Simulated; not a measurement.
# C (Fd-3m): V_C-V_C, q = −2

One charge state (−2) of a complex in C (Fd-3m), run in a cell of 128 host atoms with 2 C taken out.

Main program and level: unnamed code; plane-wave PAW DFT, PBEsol; relaxation and single points of a defect supercell at fixed charge in a uniform background.

## 1. Set-up

The cell holds 126 atoms: 126 C. Its edges and angles: a = 10.052 Å, b = 10.052 Å, c = 10.052 Å, α = 60.0°, β = 60.0°, γ = 60.0°. It derives from C (space group Fd-3m). Nearest the centre at fractional (0.406, 0.531, 0.531): C53 at 1.94 Å, C84 at 1.94 Å, C83 at 1.94 Å, C54 at 1.94 Å, C77 at 1.94 Å, C60 at 1.94 Å, C55 at 2.63 Å, C76 at 2.63 Å. The cell carries charge −2.

Known beforehand: the electronic dielectric constant, 5.87, and the static one, 5.87, from a response run on this crystal (DFPT, PBEsol) at that run's own cell.

The cell's shortest repeat is 10.1 Å.

## 2. Geometry, PBEsol

Each atom starts 0.05 Å or so off its site in a random direction: a symmetric start keeps its symmetry, and would miss off-centre moves and Jahn–Teller distortions. Forces are taken at one point at (¼, ¼, ¼). The cell holds 2 electrons more than the neutral one, with a uniform background that keeps it neutral on the whole.

qm2.relax/input.yaml

```yaml
crystal:
  lattice:
    - [0.0, 7.10752372, 7.10752372]
    - [7.10752372, 0.0, 7.10752372]
    - [7.10752372, 7.10752372, 0.0]
  atoms:
    - { symbol: C, position: [0.0, 0.0, 0.0] }
    - { symbol: C, position: [0.0625, 0.0625, 0.0625] }
[... 13 atom lines left out ...]
    - { symbol: C, position: [0.0625, 0.3125, 0.8125] }
[... 5 atom lines left out ...]
    - { symbol: C, position: [0.0625, 0.5625, 0.5625] }
    - { symbol: C, position: [0.0, 0.5, 0.75] }
    - { symbol: C, position: [0.0625, 0.5625, 0.8125] }
[... 4 atom lines left out ...]
    - { symbol: C, position: [0.0, 0.75, 0.5] }
    - { symbol: C, position: [0.0625, 0.8125, 0.5625] }
    - { symbol: C, position: [0.0, 0.75, 0.75] }
[... 3 atom lines left out ...]
    - { symbol: C, position: [0.25, 0.0, 0.25] }
[... 1 atom line left out ...]
    - { symbol: C, position: [0.25, 0.0, 0.5] }
[... 3 atom lines left out ...]
    - { symbol: C, position: [0.25, 0.25, 0.0] }
[... 4 atom lines left out ...]
    - { symbol: C, position: [0.3125, 0.3125, 0.5625] }
    - { symbol: C, position: [0.25, 0.25, 0.75] }
    - { symbol: C, position: [0.3125, 0.3125, 0.8125] }
    - { symbol: C, position: [0.25, 0.5, 0.0] }
[... 1 atom line left out ...]
    - { symbol: C, position: [0.25, 0.5, 0.25] }
    - { symbol: C, position: [0.3125, 0.5625, 0.3125] }
    - { symbol: C, position: [0.25, 0.5, 0.5] }
    - { symbol: C, position: [0.25, 0.5, 0.75] }
    - { symbol: C, position: [0.3125, 0.5625, 0.8125] }
[... 2 atom lines left out ...]
    - { symbol: C, position: [0.25, 0.75, 0.25] }
    - { symbol: C, position: [0.3125, 0.8125, 0.3125] }
    - { symbol: C, position: [0.25, 0.75, 0.5] }
    - { symbol: C, position: [0.3125, 0.8125, 0.5625] }
    - { symbol: C, position: [0.25, 0.75, 0.75] }
[... 12 atom lines left out ...]
    - { symbol: C, position: [0.5625, 0.3125, 0.3125] }
    - { symbol: C, position: [0.5, 0.25, 0.5] }
    - { symbol: C, position: [0.5625, 0.3125, 0.5625] }
    - { symbol: C, position: [0.5, 0.25, 0.75] }
    - { symbol: C, position: [0.5625, 0.3125, 0.8125] }
[... 2 atom lines left out ...]
    - { symbol: C, position: [0.5, 0.5, 0.25] }
    - { symbol: C, position: [0.5625, 0.5625, 0.3125] }
    - { symbol: C, position: [0.5625, 0.5625, 0.5625] }
    - { symbol: C, position: [0.5, 0.5, 0.75] }
    - { symbol: C, position: [0.5625, 0.5625, 0.8125] }
[... 1 atom line left out ...]
    - { symbol: C, position: [0.5625, 0.8125, 0.0625] }
    - { symbol: C, position: [0.5, 0.75, 0.25] }
    - { symbol: C, position: [0.5625, 0.8125, 0.3125] }
    - { symbol: C, position: [0.5, 0.75, 0.5] }
    - { symbol: C, position: [0.5625, 0.8125, 0.5625] }
[... 13 atom lines left out ...]
    - { symbol: C, position: [0.8125, 0.3125, 0.3125] }
    - { symbol: C, position: [0.75, 0.25, 0.5] }
    - { symbol: C, position: [0.8125, 0.3125, 0.5625] }
[... 4 atom lines left out ...]
    - { symbol: C, position: [0.75, 0.5, 0.25] }
    - { symbol: C, position: [0.8125, 0.5625, 0.3125] }
    - { symbol: C, position: [0.75, 0.5, 0.5] }
[... 10 atom lines left out ...]
    - { symbol: C, position: [0.8125, 0.8125, 0.8125] }
  host:
    repeats: [4, 4, 4]
    atoms:
      - { symbol: C, position: [0.0, 0.0, 0.0] }
      - { symbol: C, position: [0.25, 0.25, 0.25] }
total_charge: -2
basis:
  ecutwfc: 420
  xc_grid: 2
hamiltonian:
  xc: pbesol
  pseudopotentials: { kind: paw, paw: { folder: soft_1 }, xc_functional: pbe }
kpoints:
  mp_grid: { grid: [1, 1, 1], shift: [0.25, 0.25, 0.25] }
scf:
  occupations: { method: fixed }
  max_iter: 80
output:
  forces: true
  charged_corrections:
    epsilon: 5.87
    static_epsilon: 5.87
    defect_position: [0.40625, 0.53125, 0.53125]
relax:
  f_tol: 0.02
  max_steps: 80
  random_displacement: { amplitude: 0.05, seed: 7014 }
checkpoint:
  write: "../qm2.relax.run"
  compress: false
  write_wavefunctions: true
  write_every: 100000
```

Run with:

```bash
$ dft run input.yaml --threads 4 --pin off --max-ram 15073MiB --backend cpu --events-out ev --progress --plain --runs-dir out
```

Numbers of over 12 decimals in the logs are rounded to 6 here.

The program printed:

```text
[... repeated set-up lines and file paths are left out, and long positions are rounded to six places ...]
Engine: dft, aarch64-unknown-linux-gnu
Pseudopotentials: kind: paw
Pseudopotential: C, paw, valence charge 4, recommended cutoff 420 eV (normal), soft_1/C.paw
Functional definition: PBEsol
  exchange = pbesol_x
  correlation = pbesol_c
Crystal: 126 atoms, lattice volume = 718.100 Å³
Basis set: ecut = 420 eV, 14163 PW (Γ), exchange–correlation on 144×144×144 points (8 copies of the dense FFT grid, shifted against one another)
Bands: 379, of which v1, the nominal top of the filled ones, is band 253 counted from 1 (252 counted from 0)
Symmetry: 1 space group operations
k-points: 1
Non-local potential: C, projectors of the file, l = 0: 2, l = 1: 2, l = 2: 1
PAW form: soft (Blöchl's): semilocal exchange-correlation on the pseudo side does not see the compensation charge
PAW frozen core: C, regenerated for the run's functional, and the local potential with it (the file was generated under x = pbe(κ = 0.804, μ = 0.219515), c = pbe(β = 0.066725))
PAW one-centre angular grid: C, 110 points (default); XC on 64 Gauss nodes
Initial density: superposition of atomic densities (chi_scale 0.1, normalization cell)
Initial wavefunctions: pseudopotential atomic-orbital guess
Functional: x = pbesol(κ = 0.804, μ = 0.123457), c = pbesol(β = 0.046)
SCF iter   1: F=—  HF=-31065.783209 eV  |F-HF|=—  |Δ(HF+E_count)|=         —  Δρ=1.37e-1  dr2=9.61e1  ethr=3.10e-3  ⟨swp⟩=5.0  Hψ=1280  notcnv=0  defer=124
preconditioner: auto → Resta (q_TF=auto, 2.574 Å⁻¹)  ε∞=4.3  [insulator: Δε(μ)=0.533 eV  Ē_g=17.073 eV  n_scr=180 (ndim 8)  ℏωp=31.2 eV  f_vac=0.000  ε∞_Penn≈4.3]
SCF iter   2: F=—  HF=-31040.097449 eV  |F-HF|=—  |Δ(HF+E_count)|=    2.57e1  Δρ=7.46e-2  dr2=2.91e1  ethr=3.10e-3  ⟨swp⟩=2.0  Hψ=642  notcnv=0  defer=124
SCF iter   3: F=—  HF=-31030.626169 eV  |F-HF|=—  |Δ(HF+E_count)|=    9.47e0  Δρ=3.03e-2  dr2=1.43e1  ethr=3.10e-3  ⟨swp⟩=3.0  Hψ=516  notcnv=0  defer=124
SCF iter   4: F=—  HF=-31029.181928 eV  |F-HF|=—  |Δ(HF+E_count)|=    1.44e0  Δρ=9.81e-3  dr2=8.94e-1  ethr=2.82e-3  ⟨swp⟩=3.0  Hψ=395  notcnv=0  defer=124
SCF iter   5: F=—  HF=-31029.209841 eV  |F-HF|=—  |Δ(HF+E_count)|=   2.79e-2  Δρ=5.93e-3  dr2=3.27e-1  ethr=1.77e-4  ⟨swp⟩=3.0  Hψ=299  notcnv=0  defer=124
SCF iter   6: F=—  HF=-31029.220112 eV  |F-HF|=—  |Δ(HF+E_count)|=   1.03e-2  Δρ=2.25e-3  dr2=3.11e-2  ethr=6.46e-5  ⟨swp⟩=2.0  Hψ=264  notcnv=0  defer=124
SCF iter   7: F=—  HF=-31029.226656 eV  |F-HF|=—  |Δ(HF+E_count)|=   6.54e-3  Δρ=7.49e-4  dr2=4.04e-3  ethr=6.14e-6  ⟨swp⟩=3.0  Hψ=459  notcnv=0  defer=124
SCF iter   8: F=—  HF=-31029.226760 eV  |F-HF|=—  |Δ(HF+E_count)|=   1.04e-4  Δρ=3.25e-4  dr2=1.25e-3  ethr=7.98e-7  ⟨swp⟩=2.0  Hψ=394  notcnv=0  defer=123
SCF iter   9: F=—  HF=-31029.226708 eV  |F-HF|=—  |Δ(HF+E_count)|=   5.26e-5  Δρ=9.21e-5  dr2=1.12e-4  ethr=2.47e-7  ⟨swp⟩=2.0  Hψ=274  notcnv=0  defer=123
SCF iter  10: F=—  HF=-31029.226719 eV  |F-HF|=—  |Δ(HF+E_count)|=   1.12e-5  Δρ=7.26e-5  dr2=7.87e-5  ethr=2.21e-8  ⟨swp⟩=3.0  Hψ=523  notcnv=0  defer=123
SCF iter  11: F=—  HF=-31029.226715 eV  |F-HF|=—  |Δ(HF+E_count)|=   4.15e-6  Δρ=2.72e-5  dr2=1.03e-5  ethr=1.56e-8  ⟨swp⟩=2.0  Hψ=258  notcnv=0  defer=123
SCF iter  12: F=-31029.226714 eV  HF=-31029.226714 eV  |F-HF|=3.75e-7  |Δ(HF+E_count)|=   5.59e-7  Δρ=5.98e-6  dr2=4.68e-7  ethr=1.98e-9  ⟨swp⟩=4.0  Hψ=675  notcnv=0
SCF 1 converged in 12 iterations: F = -31029.226714 eV  dr2 = 4.68e-7
  greatest PAW one-centre occupation: 0.655 electrons in one spin orbital (limit 2), on the C atom at site 99 (counted from 0), in its partial waves of l = 0
relax step   1: F+E_penalty+E_count = -31029.22671373 eV  Δ(F+E_penalty+E_count) = +0.000e0 eV  max|allowed force component| = 3.687e0 eV/Å  Δτ_max = 0.0000 Å  (12 SCF iters, dr2 threshold 1.00e-5 eV, accepted)
[... the SCF cycles and remarks between the steps are left out from here to the last step ...]
relax step   2: F+E_penalty+E_count = -31035.97091575 eV  Δ(F+E_penalty+E_count) = -6.744e0 eV  max|allowed force component| = 1.859e0 eV/Å  Δτ_max = 0.0819 Å  (7 SCF iters, dr2 threshold 1.00e-4 eV, accepted)
relax step   3: F+E_penalty+E_count = -31037.68329037 eV  Δ(F+E_penalty+E_count) = -1.712e0 eV  max|allowed force component| = 1.650e-1 eV/Å  Δτ_max = 0.0448 Å  (7 SCF iters, dr2 threshold 1.00e-4 eV, accepted)
relax step   4: F+E_penalty+E_count = -31037.68959558 eV  Δ(F+E_penalty+E_count) = -6.305e-3 eV  max|allowed force component| = 8.480e-2 eV/Å  Δτ_max = 0.0130 Å  (7 SCF iters, dr2 threshold 1.70e-6 eV, accepted)
relax step   5: F+E_penalty+E_count = -31037.69130200 eV  Δ(F+E_penalty+E_count) = -1.706e-3 eV  max|allowed force component| = 1.404e-2 eV/Å  Δτ_max = 0.0059 Å  (7 SCF iters, dr2 threshold 4.49e-7 eV, accepted)
iter 1 solved again at ethr=1.25e-11 eV; its pass at ethr=3.10e-3 eV (dr2=6.31e-8 eV) is discarded
SCF iter   1: F=—  HF=-31037.691295 eV  |F-HF|=—  |Δ(HF+E_count)|=         —  Δρ=2.18e-6  dr2=6.31e-8  ethr=1.25e-11  ⟨swp⟩=1.0  Hψ=849  notcnv=0  defer=118
SCF iter   2: F=—  HF=-31037.691302 eV  |F-HF|=—  |Δ(HF+E_count)|=   7.41e-6  Δρ=3.18e-6  dr2=1.45e-7  ethr=1.25e-11  ⟨swp⟩=3.0  Hψ=822  notcnv=0
SCF iter   3: F=-31037.691302 eV  HF=-31037.691302 eV  |F-HF|=3.88e-8  |Δ(HF+E_count)|=   5.37e-9  Δρ=1.74e-6  dr2=4.92e-8  ethr=1.25e-11  ⟨swp⟩=2.0  Hψ=825  notcnv=0
SCF 6 converged in 3 iterations: F = -31037.691302 eV  dr2 = 4.92e-8
relax step   6: F+E_penalty+E_count = -31037.69130200 eV  Δ(F+E_penalty+E_count) = +1.965e-10 eV  max|allowed force component| = 1.404e-2 eV/Å  Δτ_max = 0.0000 Å  (3 SCF iters, accepted)
NSCF: frozen V_eff on 1 k-points
the band table was solved once a step of the walk had ended and its energy, with any forces and stress, was formed, with the checks that follow a solve (1848 applications of the Hamiltonian). They found nothing against the state; [...]
SCF converged after 3 iterations
Free energy (F): -31037.691302 eV
Harris-Foulkes:  -31037.691302 eV  (|F-HF|=3.88e-8)
Internal energy: -31037.691302 eV  (E = F + TS)
E sigma→0 (E₀):  -31037.691302 eV
Fermi energy:    15.071197 eV
--- Per-component energies (eV) ---
  E_band       = 2131.383767
  E_kinetic    = 11385.460424
  E_local      = -7466.407803  (includes V_loc(G=0)·N_el)
  E_nonlocal   = 2903.573771
  E_hartree    = 1864.238758
  E_xc         = -5997.540020
  E_vxc        = -7431.388533  (∫ρ·V_xc dr)
  E_paw        = -12109.516383  (= ΣΔE_a)
  E_vpaw       = -988.335727  (= ΣTr[D̂ρ^β])
  E_aug_tail   = 0.002568  (compensation charges beyond the density's cutoff)
  E_ewald      = -21620.161277
  E_core_change = 2.658661  (= ΣΔE_core)
  E_smearing   = -0.000000  (= −TS)
  E_closure    = -0.000000  (closes the sum)
  E_deformation_potential = -42.935032  (in the stress; not in F)
  Σ components = -31037.691302   (vs F -31037.691302, Δ=0.00e0)
--- Forces (eV/Å), atoms counted from 1 ---
  atom   1  C     -0.00328910     0.00149300    -0.00096959
  atom   2  C     -0.00080685     0.00268859     0.00223209
  [... 50 atoms left out ...]
  atom  53  C     -0.00070050     0.00223448     0.00037911
  atom  54  C     -0.00133530    -0.00609637     0.00260737
  [... 4 atoms left out ...]
  atom  59  C      0.00015743     0.00793432    -0.01166291
  atom  60  C      0.00507512    -0.00112274    -0.00647483
  atom  61  C     -0.00403325    -0.00616572    -0.01404241
  [... 15 atoms left out ...]
  atom  77  C     -0.00338444    -0.00246103     0.00199545
  [... 5 atoms left out ...]
  atom  83  C      0.00473180     0.00503791     0.00047421
  atom  84  C     -0.00782063     0.00424776     0.00226578
  atom  85  C     -0.00834297    -0.00562405     0.00303752
  [... 5 atoms left out ...]
  atom  91  C     -0.00743294     0.00294044    -0.00319310
  [... 35 atoms left out ...]
  max |Σ_I F_I| component: 1.68e-5 eV/Å
--- Charged-cell corrections in eV (Makov–Payne, q = -2.000 e, ε = 5.870) ---
  F (periodic)     = -31037.691302  (uncorrected; the corrections below are reported, never added to it)
  E_corr1          = +1.582420  (monopole, q²α_M/2εL)
  F Makov-Payne    = -31036.108882  (F + E_corr1; no measured alignment; for a localised charge, not one spread in a band: unchecked)
  no potential alignment in this run, which stands beside a crystal: run the host's input off dft write-host-input, and read the two finished runs by dft place-levels (neither reads a slab, a wire or a sheet, whose cell leaves a vacuum)
--- Band table (eV) ---
  k-point 0: bands = ["-8.3930", "-7.5234", "-6.9960", "-6.9767", [... 371 left out ...] "23.9671", "24.0100", "24.0447", "24.1066"]
--- Relaxed structure (6 steps of the walk, 6 accepted, 0 SCFs on fresh bases) ---
  F+E_penalty+E_count = -31037.69130200 eV   max|allowed force component| = 1.404e-2 eV/Å
  atoms:
    - { symbol: C, position: [-4.477111025640143e-6, -0.000329, 0.000214] }
    - { symbol: C, position: [0.062580, 0.062254, 0.062799] }
    [... 50 atoms left out ...]
    - { symbol: C, position: [0.248704, 0.496361, 0.496893] }
    - { symbol: C, position: [0.247926, 0.495813, 0.759583] }
    [... 4 atoms left out ...]
    - { symbol: C, position: [0.312726, 0.811017, 0.314295] }
    - { symbol: C, position: [0.247951, 0.758990, 0.496364] }
    - { symbol: C, position: [0.312680, 0.810761, 0.562087] }
    [... 15 atoms left out ...]
    - { symbol: C, position: [0.564512, 0.302911, 0.566661] }
    [... 5 atoms left out ...]
    - { symbol: C, position: [0.564516, 0.566095, 0.303440] }
    - { symbol: C, position: [0.563701, 0.565573, 0.566132] }
    - { symbol: C, position: [0.499489, 0.500226, 0.748151] }
    [... 5 atoms left out ...]
    - { symbol: C, position: [0.499484, 0.747585, 0.500791] }
    [... 35 atoms left out ...]
```

Wall time 94 s (4 threads of Arm Neoverse V2, shared host); peak memory 1.8 GiB; 5.8 min of CPU time.

The steps of the relaxation:

```tsv
step	energy less that of the first step (eV)	largest force component (eV/Å)
1	0.0000	3.6866
2	-6.7442	1.8591
3	-8.4566	0.1650
4	-8.4629	0.0848
5	-8.4646	0.0140
6	-8.4646	0.0140
```

The atoms that moved most (Å, from the sites as typed, ahead of the random displacement, the mean shift of all atoms taken out):

```tsv
atom	dx	dy	dz	length
C83	-0.039	-0.052	0.042	0.077
C54	0.039	0.052	-0.042	0.077
C77	-0.038	0.042	-0.052	0.077
C60	0.038	-0.042	0.052	0.077
C53	-0.048	-0.033	-0.033	0.067
C84	0.048	0.033	0.033	0.067
C30	-0.024	0.022	0.014	0.036
C24	-0.024	0.014	0.023	0.036
```

The largest force component ends at 0.0140 eV/Å, within the tolerance of 0.02 eV/Å. The energy fell by 8.46 eV, counted from the randomly displaced start.

Neighbours of the ideal centre at the end:

```tsv
atom	distance (Å)
C84	1.992
C53	1.993
C60	2.002
C83	2.002
C77	2.006
C54	2.006
C91	2.605
C52	2.606
C85	2.608
C46	2.609
C61	2.610
C82	2.610
C89	2.611
C59	2.612
C55	2.612
C76	2.613
```

(Continued in part 2 of 2.)

[Logs are printed without paths, hosts, clocks, repeated set-up lines and the standing remarks that a program may print on its own settings, such as how far it seeks lower states.]

[Hosts, paths, dates, database ids (printed as entryN), source tags and the programs' standing remarks are cut or masked in the printed files.]

[A defect's name tells the site on which it was built; relaxed atoms can leave that site.]

[For some hosts the program warned that the k-mesh of the response run may be too coarse for force constants and the static dielectric constant; such warnings are not shown here.]
